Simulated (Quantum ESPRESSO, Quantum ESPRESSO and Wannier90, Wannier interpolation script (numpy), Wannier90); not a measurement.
# Os: Hall response under strain

How sensitive is the Hall response of Os to the lattice?

Main program and level: Quantum ESPRESSO and Wannier90; PBE, plane waves, spinors with spin–orbit coupling; Wannier interpolation.

## 1. The structure

The structure is hexagonal, space group P6_3/mmc (No. 194). Conventional cell: a = 2.734 Å, b = 2.734 Å, c = 4.320 Å, α = 90.00°, β = 90.00°, γ = 120.00°. Os has 12 Os at 2.68 to 2.73 Å nearest.

The cell is taken from the Crystallography Open Database. 

## 2. Self-consistent run, Quantum ESPRESSO

Without spin–orbit coupling the spin Hall conductivity of a non-magnetic crystal vanishes, so the run uses two-component states. It also sets the energy scale for the windows of the Wannier step.

Input file scf.in:

```
&control
  calculation = 'scf', prefix = 'w', outdir = './tmp', pseudo_dir = './pseudo'
/
&system
  ibrav = 0, nat = 2, ntyp = 1
  ecutwfc = 63
  occupations = 'smearing', smearing = 'fd', degauss = 0.003675
  nbnd = 55
  noncolin = .true., lspinorb = .true.
/
&electrons
  conv_thr = 1e-09, mixing_beta = 0.4, mixing_mode = 'plain', electron_maxstep = 100
/
CELL_PARAMETERS angstrom
 2.73410000 0.00000000 0.00000000
 -1.36705000 2.36780006 0.00000000
 0.00000000 0.00000000 4.31970000
ATOMIC_SPECIES
 Os 1.0 Os.upf
ATOMIC_POSITIONS crystal
 Os 0.33333333 0.66666667 0.25000000
 Os 0.66666667 0.33333333 0.75000000
K_POINTS automatic
 9 9 5 0 0 0
```

Launch:

```
$ OMP_NUM_THREADS=1 mpirun -n 4 pw.x -nk 4 -in scf.in > scf.out
```

The log of the run:

```text
[excerpt: banner, timings and solver notes left out]
Program PWSCF v.7.5 starts
     bravais-lattice index     =            0
     lattice parameter (alat)  =       5.1667  a.u.
     unit-cell volume          =     188.7164 (a.u.)^3
     number of atoms/cell      =            2
     number of atomic types    =            1
     number of electrons       =        32.00
     number of Kohn-Sham states=           55
[...]
Called by electrons:
     Called by c_bands:
     Called by *egterg:
     Called by h_psi:
                                        0.00s GPU  (     308 calls)
     General routines
     Parallel routines
=------------------------------------------------------------------------------=
   JOB DONE.
=------------------------------------------------------------------------------=
=------------------------------------------------------------------------------=
   JOB DONE.
=------------------------------------------------------------------------------=
[key lines of the parts left out:]
!    total energy              =    -405.50168886 Ry
the Fermi energy is    26.4724 ev
convergence has been achieved in   8 iterations
```

Elapsed: 22 s, on 4 MPI ranks of Intel Xeon Platinum 8559C (Emerald Rapids), shared host.

This step gave:

| Property | Result |
| --- | --- |
| Fermi energy | 26.47 eV |

The run, held to time reversal, converged; its Fermi energy lies at 26.47 eV on this program's zero.

## 3. States on the Wannier mesh

This interface needs every point of a uniform mesh, without symmetry, and many empty states for the outer window.

Input file nscf.in:

```
&control
  calculation = 'nscf', prefix = 'w', outdir = './tmp', pseudo_dir = './pseudo', verbosity = 'low'
/
&system
  ibrav = 0, nat = 2, ntyp = 1
  ecutwfc = 63
  occupations = 'smearing', smearing = 'fd', degauss = 0.003675
  nbnd = 90
  noncolin = .true., lspinorb = .true.
  nosym = .true., noinv = .true.
/
&electrons
  conv_thr = 1e-09, mixing_beta = 0.4, mixing_mode = 'plain', electron_maxstep = 100, diago_full_acc = .true.
/
CELL_PARAMETERS angstrom
 2.73410000 0.00000000 0.00000000
 -1.36705000 2.36780006 0.00000000
 0.00000000 0.00000000 4.31970000
ATOMIC_SPECIES
 Os 1.0 Os.upf
ATOMIC_POSITIONS crystal
 Os 0.33333333 0.66666667 0.25000000
 Os 0.66666667 0.33333333 0.75000000
K_POINTS crystal
108
 0.0000000000 0.0000000000 0.0000000000 0.00925926
 0.0000000000 0.0000000000 0.3333333333 0.00925926
 0.0000000000 0.0000000000 0.6666666667 0.00925926
 ... (the rest of the uniform mesh)
```

Launch:

```
$ OMP_NUM_THREADS=1 mpirun -n 4 pw.x -nk 4 -in nscf.in > nscf.out
```

The log of the run:

```text
[excerpt: banner, timings and solver notes left out]
[banner, memory and clock lines left out]
     bravais-lattice index     =            0
     lattice parameter (alat)  =       5.1667  a.u.
     unit-cell volume          =     188.7164 (a.u.)^3
     number of atoms/cell      =            2
     number of atomic types    =            1
     number of electrons       =        32.00
     number of Kohn-Sham states=           90
     kinetic-energy cutoff     =      63.0000  Ry
     charge density cutoff     =     252.0000  Ry
[...]
Dense  grid:    12767 G-vectors     FFT dimensions: (  27,  27,  45)
     The potential is recalculated from file :
     ./tmp/w.save/charge-density
     Starting wfcs are   40 randomized atomic wfcs +   50 random wfcs
     Band Structure Calculation
     End of band structure calculation
     Number of k-points >= 100: set verbosity='high' to print the bands.
     the Fermi energy is    26.3813 ev
     (compare with:    26.4724 eV, computed in scf)
     XML data file, pseudopotentials, collected wavefunctions
                                        0.00s GPU  (     957 calls)
                                        0.00s GPU  (     957 calls)
```

It took 74 s on 4 MPI ranks; 4.9 min of CPU time.

## 4. The interface to Wannier90

Overlaps between neighbouring points give spreads and the position operator; the spin matrices serve the spin current.

Input file pw2wan.in:

```
&inputpp
  outdir = './tmp', prefix = 'w', seedname = 'w'
  write_mmn = .true., write_amn = .true., write_spn = .true., spn_formatted = .true.
/
```

Launch:

```
$ OMP_NUM_THREADS=1 mpirun -n 4 pw2wannier90.x -in pw2wan.in > pw2wannier90.out
```

The log of the run:

```text
[excerpt: banner, timings and solver notes left out]
[banner, memory and clock lines left out]
     Reading nscf_save data
     ./tmp/w.save/
     IMPORTANT: XC functional enforced from input :
     Exchange-correlation= PBE
                           (   1   4   3   4   0   0   0)
     Any further DFT definition will be discarded
     Please, verify this is what you really want
     Reading collected, re-writing distributed wavefunctions
      Spin CASE ( non-collinear )
  Wannier mode is: standalone
  -----------------
  *** Reading nnkp
  -----------------
[...]
-0.000005    0.577353    0.394984  1  1  1    1.000000
[... cut ...]
  *** Compute  A projections
  Number of local k points =      108
  AMN calculated
  ---------------
  *** Compute  M
  ---------------
  Number of local k points =      108
  MMN calculated
  ------------------
  *** Compute  Spin
  ------------------
  Number of local k points =      108
  SPIN calculated
  *** Orbital terms are not computed
  *** SHC terms are not computed
  ----------------
  *** Write bands
  ----------------
  *** Plot info is not printed
  *** Parity info is not printed
  ------------
  *** Stop pp
  ------------
     Internal routines:
     Internal routines:
```

Run time: 23 s. Hardware: 4 MPI ranks.

## 5. Wannier90

The subspace is chosen for smoothness across the zone with the frozen states kept; with no localisation steps the functions are the projections of the trial orbitals on that subspace.

Input file w.win:

```
num_wann = 36
num_bands = 74
exclude_bands = 1-16
dis_win_max = 70.27
dis_froz_max = 29.47
dis_num_iter = 40
dis_conv_tol = 1e-7
dis_mix_ratio = 0.8
num_iter = 0
conv_tol = 1e-6
conv_window = 4
num_print_cycles = 50
guiding_centres = true
spinors = true
spn_formatted = true
write_u_matrices = true
begin projections
f=0.333333,0.666667,0.250000:s;p;d
f=0.666667,0.333333,0.750000:s;p;d
end projections
begin unit_cell_cart
ang
 2.73410000 0.00000000 0.00000000
 -1.36705000 2.36780006 0.00000000
 0.00000000 0.00000000 4.31970000
end unit_cell_cart
begin atoms_frac
Os 0.33333333 0.66666667 0.25000000
Os 0.66666667 0.33333333 0.75000000
end atoms_frac
mp_grid = 6 6 3
begin kpoints
 0.0000000000 0.0000000000 0.0000000000
 0.0000000000 0.0000000000 0.3333333333
 0.0000000000 0.0000000000 0.6666666667
 ... (the rest of the uniform mesh)
end kpoints
```

Launch:

```
$ OMP_NUM_THREADS=1 mpirun -n 4 wannier90.x w > wannier90.out
```

The log of the run:

```text
[excerpt: banners, tables of k-points and intermediate centres left out]
                                    SYSTEM
                                    ------
                              Lattice Vectors (Ang)
                    a_1     2.734100   0.000000   0.000000
                    a_2    -1.367050   2.367800   0.000000
                    a_3     0.000000   0.000000   4.319700
                   Unit Cell Volume:      27.96488  (Ang^3)
                        Reciprocal-Space Vectors (Ang^-1)
                    b_1     2.298082   1.326798  -0.000000
[...]
 All done: wannier90 exiting
```

Hardware: 4 MPI ranks.

Wannier90's subspace iteration was stopped at its cap, which is common practice; the check of the interpolation is the first test of the model.

Read from the output:

```
gauge-invariant spread : 30.47 Å²
diagonal spread        : 0.03724 Å²
off-diagonal spread    : 21.71 Å²
total spread           : 52.22 Å²
```

Interpolated by postw90 (geninterp) along a path through the zone, the model misses the run's bands near the Fermi energy by 22 meV r.m.s. (223 meV at most).

## 6. Berry-phase sums

Now the model is summed over the zone. Several meshes show the convergence; the finer ones use the symmetry of the state to skip equivalent points.

A script takes Wannier90's subspace and gauge as they are, with no iterations of its own, and reads the exact spin matrices. Pairs of states closer than 0.02 eV are damped in the spin and orbital sums (the key broadening serves the optics alone). Meshes are rounded to multiples of the Wannier mesh, and the results are averaged over the point group, which imposes its zeros and equalities. 

Input file berry.in:

```
seed = w
model = wannier90
reduce_mesh = true
fermi_energy = 26.47242
temperature = 300
threads = 4
electrons = 16
meshes = 30 30 15  60 60 30  90 90 45
outer_window = 15.13 70.27
frozen_window = 15.13 29.47
broadening = 0.2
```

Launch:

```
$ python berry.py berry.in
```

The log of the run:

```text
Wannier interpolation of Berry-phase quantities

 bands 74, functions 36, k-points 108 (6 6 3), neighbours 8
 states in the outer window: 68 to 72; frozen: 20 to 24
 subspace: Omega_I = 30.4694 A^2 [...]; least singular value of the projections 6.36e-02; [...]; share on the trial orbitals 0.9863
 total spread 52.2183 A^2
   n      centre (A)                     spread (A^2)
   1    0.0000    1.5785    1.0799     1.9930
   2    0.0000    1.5785    1.0799     1.9930
   3    0.0000    1.5785    1.0799     2.1737
   4    0.0000    1.5785    1.0799     2.1737
   5    0.0000    1.6107    1.0799     2.1708
   6    0.0000    1.6107    1.0799     2.1708
[...]
sums are averaged over 48 operations of the point group (24 with time reversal)
 Fermi level of the model for 16 electrons at 300 K: 26.3539 eV (-118 meV from the typed one)
 model ready after 7 s

 anomalous Hall conductivity at the Fermi level (S/cm)
   mesh            T = 0: yz          zx          xy    |  T: yz          zx          xy       seconds   points summed
   30   30   15          0.0         0.0         0.0  |         0.0         0.0         0.0      10.2     13500
   60   60   30          0.0         0.0         0.0  |         0.0         0.0         0.0       6.8      9072
   90   90   45          0.0         0.0         0.0  |         0.0         0.0         0.0      17.1     23328
 mesh 30 30 15: spin Hall z:xy x:yz y:zx     -62.3    -232.6    -110.9; orbital    5437.7    6417.6    5377.9; Nernst   0.000   0.000   0.000
 mesh 60 60 30: spin Hall z:xy x:yz y:zx     -55.0    -219.3     -99.0; orbital    5431.2    6395.2    5333.4; Nernst   0.000   0.000   0.000
 mesh 90 90 45: spin Hall z:xy x:yz y:zx     -63.3    -220.3    -116.6; orbital    5425.1    6396.6    5338.6; Nernst   0.000   0.000   0.000
 largest part removed by the averaging on the shifted mesh 30 30 15 (noise of model and mesh): ahc 0, shc 10, ohc 33

 at the Fermi level, T = 300 K: states below 15.999, density of states 1.211 /eV a cell
[...]
plasma energies xx yy zz (eV):    7.420    7.420    9.183
[...]
spin Hall conductivity ((hbar/e) S/cm); rows current, columns field
   x         0.0        0.0        0.0
             0.0        0.0     -220.3
             0.0      116.6        0.0
   y         0.0        0.0      220.3
             0.0        0.0        0.0
          -116.6        0.0        0.0
   z         0.0      -63.3        0.0
            63.3        0.0        0.0
             0.0        0.0        0.0
 orbital (atom-centred) Hall conductivity ((hbar/e) S/cm); rows current, columns field
   x         0.0        0.0        0.0
             0.0        0.0     6396.6
             0.0    -5338.6        0.0
   y         0.0        0.0    -6396.6
             0.0        0.0        0.0
          5338.6        0.0        0.0
   z         0.0     5425.1        0.0
         -5425.1        0.0        0.0
             0.0        0.0        0.0
[...]
done after 41 s
```

Wall time 42 s (4 threads); peak memory 0.49 GiB.

Counting electrons on the dense mesh moves the Fermi energy by -118 meV from the typed one; the mesh and smearing of the self-consistent run and the miss of the model all enter. All sums of the script use the moved value.

The model follows the run's bands within 1.5 eV of the Fermi energy to 22 meV r.m.s. and 223 meV at worst, inside the 50 and 400 meV that were set as limits.

On the meshes from coarse to fine the spin Hall component z:xy at 300 K reads -62, -55 and -63 (hbar/e) S/cm. The last step changes it by about 13 %, so the sum is not converged.

T = 300 K, mesh [90, 90, 45]. Spin Hall conductivity against shift of the Fermi energy, zero at the neutral filling; values in (hbar/e) S/cm:

```csv
shift of the Fermi energy (eV),z:xy,x:yz,y:zx
-1.50,-271,-288,-347
-1.40,-200,-178,-305
-1.30,-56,-49.1,-250
-1.20,72.9,38.5,-184
-1.10,79.1,62.3,-43.8
-1.00,-21.6,63.8,52
-0.90,-150,-45,7.8
-0.80,-249,-219,-114
-0.65,-304,-299,-162
-0.55,-300,-320,-164
-0.45,-279,-333,-162
-0.35,-242,-336,-155
-0.25,-195,-298,-141
-0.15,-142,-241,-132
-0.05,-91.3,-222,-129
0.00,-63.3,-220,-117
0.05,-35.6,-219,-115
0.15,19.6,-215,-99.4
0.25,80,-193,-76.9
0.35,153,-119,-14.5
0.45,250,28,88.6
0.55,330,199,210
0.65,372,197,278
0.80,425,57.6,359
0.90,484,106,488
1.00,539,87.9,607
1.10,544,-40.3,566
1.20,465,-204,509
1.30,355,-204,555
1.40,309,17.2,635
1.50,339,172,699
```

## 7. The state with spin–orbit coupling, Quantum ESPRESSO

The cell is changed (axial strain -0.040, counted from the unstrained cell), and the chain is run anew.

The cell differs from the one that the last finished run ended in (a 2.734 → 2.790 Å, b 2.734 → 2.790 Å, c 4.320 → 4.147 Å).

scf.in, as its differences from that of step 2:

```diff
@@ -14,5 +14,5 @@
 CELL_PARAMETERS angstrom
- 2.73410000 0.00000000 0.00000000
- -1.36705000 2.36780006 0.00000000
- 0.00000000 0.00000000 4.31970000
+ 2.79047913 0.00000000 0.00000000
+ -1.39523956 2.41662581 0.00000000
+ 0.00000000 0.00000000 4.14691200
 ATOMIC_SPECIES
```

Launch:

```
$ OMP_NUM_THREADS=1 mpirun -n 4 pw.x -nk 4 -in scf.in > scf.out
```

The log of the run:

```text
[excerpt: banner, timings and solver notes left out]
[banner, memory and clock lines left out]
     bravais-lattice index     =            0
     lattice parameter (alat)  =       5.2732  a.u.
     unit-cell volume          =     188.7164 (a.u.)^3
     number of atoms/cell      =            2
     number of atomic types    =            1
     number of electrons       =        32.00
     number of Kohn-Sham states=           55
[...]
The total energy is F=E-TS. E is the sum of the following terms:
     one-electron contribution =     -43.65745558 Ry
     hartree contribution      =      45.52180375 Ry
     xc contribution           =     -82.91742446 Ry
     ewald contribution        =    -324.43787114 Ry
     convergence has been achieved in   8 iterations
     XML data file, charge density, pseudopotentials, collected wavefunctions
                                        0.00s GPU  (     323 calls)
                                        0.00s GPU  (     323 calls)
[key lines of the parts left out:]
!    total energy              =    -405.49181876 Ry
the Fermi energy is    26.4372 ev
```

The job ended after 19 s (4 MPI ranks).

Read from the output:

| Quantity | Value |
| --- | --- |
| Fermi energy | 26.44 eV |

The run, held to time reversal, converged; its Fermi energy lies at 26.44 eV on this program's zero.

(Continued in part 2 of 2.)

[Logs and program files are shortened in this print: banners, set-up blocks, solver, clock and traceback lines can be left out without a mark of their own.]

[Logs are printed without paths, hosts, clocks, repeated set-up lines and the standing remarks that a program may print on its own settings, such as how far it seeks lower states.]

[Hosts, paths, dates, database ids (printed as entryN), source tags and the programs' standing remarks are cut or masked in the printed files.]

[Where a cell is said to come from a database of computed structures, the database is the Materials Project.]

[Lattice constants of own cells that a recipe calls measured were typed without a cited source.]
